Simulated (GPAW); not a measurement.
Consider ZnGeP2 (I-42d).

```xyz
8
Lattice="-2.7300 2.7300 5.3800 2.7300 -2.7300 5.3800 2.7300 2.7300 -5.3800" Properties=species:S:1:pos:R:3 pbc="T T T"
Ge    2.7300    0.0000    2.6900
Ge    0.0000    0.0000    5.3800
Zn    0.0000    2.7300    2.6900
Zn    0.0000    0.0000    0.0000
P     1.3650   -1.2886    4.0350
P     1.2886    1.3650    6.7250
P     1.3650    4.0186   -1.3450
P     1.4414    1.3650    1.3450
```

Absorber: atom 1, with 4 P at 2.31 Å (tetrahedral, site symmetry -4). Method: GPAW, LDA, full core hole (charged cell), 16-atom cell with 6.6 Å between holes, 3×3×3 k points, dipole transitions, Gaussian full width 1.96 eV up to 4 eV, rising linearly to 3.5 eV at 25 eV.

The database entry behind the starting cell differs from later determinations by our own check (c about 0.5 % long), so it need not match the best structure at ambient conditions.

**Question.** Where do the maxima of the Ge K edge fall?

Main maxima up to 30 eV above the zero (height): 2.2 eV (1.97), 10.6 eV (1.05) and 27.4 eV (0.89). A K edge sees empty p states on the absorber. 

The Ge K spectrum (energy from the lowest empty level; intensity scaled to a mean of 1 over the first 20 eV; polarised curves are means over the symmetry-equivalent atoms):

```csv
E (eV),isotropic,ε ⊥ c,ε ∥ c
-2.0,0.00,0.00,0.00
-1.5,0.01,0.01,0.01
-1.0,0.04,0.04,0.04
-0.5,0.13,0.14,0.12
0.0,0.35,0.38,0.29
0.5,0.74,0.82,0.59
1.0,1.24,1.35,1.03
1.5,1.69,1.75,1.57
2.0,1.95,1.89,2.07
2.5,1.95,1.79,2.27
3.0,1.79,1.63,2.12
3.5,1.57,1.48,1.74
4.0,1.34,1.33,1.34
4.5,1.15,1.19,1.06
5.0,1.01,1.07,0.89
5.5,0.92,0.97,0.81
6.0,0.87,0.90,0.79
6.5,0.86,0.87,0.83
7.0,0.87,0.86,0.88
7.5,0.87,0.85,0.91
8.0,0.86,0.83,0.91
8.5,0.85,0.83,0.89
9.0,0.88,0.87,0.90
9.5,0.94,0.93,0.95
10.0,1.01,1.00,1.02
10.5,1.04,1.03,1.06
11.0,1.04,1.03,1.05
11.5,0.99,1.00,0.99
12.0,0.94,0.96,0.91
12.5,0.90,0.93,0.85
13.0,0.88,0.91,0.83
13.5,0.87,0.88,0.84
14.0,0.86,0.86,0.86
14.5,0.85,0.84,0.88
15.0,0.84,0.82,0.88
15.5,0.83,0.82,0.86
16.0,0.82,0.81,0.83
16.5,0.79,0.79,0.79
17.0,0.77,0.77,0.75
17.5,0.74,0.75,0.72
18.0,0.71,0.72,0.70
18.5,0.69,0.69,0.69
19.0,0.67,0.67,0.69
19.5,0.67,0.66,0.70
20.0,0.68,0.67,0.71
20.5,0.70,0.70,0.72
21.0,0.72,0.72,0.72
21.5,0.74,0.75,0.72
22.0,0.75,0.76,0.71
22.5,0.75,0.76,0.71
23.0,0.75,0.76,0.72
23.5,0.75,0.75,0.74
24.0,0.75,0.75,0.76
24.5,0.76,0.75,0.78
25.0,0.78,0.76,0.81
25.5,0.81,0.79,0.84
26.0,0.84,0.82,0.86
26.5,0.86,0.85,0.88
27.0,0.88,0.88,0.90
27.5,0.89,0.89,0.90
28.0,0.88,0.88,0.88
28.5,0.85,0.85,0.84
29.0,0.80,0.81,0.79
29.5,0.74,0.74,0.73
30.0,0.67,0.68,0.66
30.5,0.60,0.61,0.59
```

The script folds with a Gaussian, whereas the core hole's own line is a Lorentzian, so the onset is too steep and the first peak too high. The mesh is coarse (0.33 Å⁻¹ between points), so small maxima may be mesh ripples. The structure is a published determination, not relaxed.

Run times and hardware (GPAW, LDA, ZnGeP2, cutoff 430 eV), all on 4 MPI ranks of Arm Neoverse V2, shared host:

| run | atoms | k-mesh | spectrum's k-mesh | empty bands | core hole | wall time |
| --- | --- | --- | --- | --- | --- | --- |
| SCF | 8 | 7×7×7 | – | – | – | 28 s |
| core-level spectrum | 16 | 3×3×3 | 3×3×3 | 193 | FCH | 3.4 min |

[Banner, clock and machine lines of the logs are left out without a mark of their own.]

[Logs are printed without paths, hosts, clocks, repeated set-up lines and the standing remarks that a program may print on its own settings, such as how far it seeks lower states.]

[Hosts, paths, dates, database ids (printed as entryN), source tags and the programs' standing remarks are cut or masked in the printed files.]

[Lists of maxima count a maximum above −3 eV only where it reaches 4 % of the highest in the window and stands out from its surroundings by 2 % of it (1.5 % where it reaches 55 %); shoulders and weaker maxima are passed over, and of the rest the first, up to two pre-edge ones and the few strongest are named.]
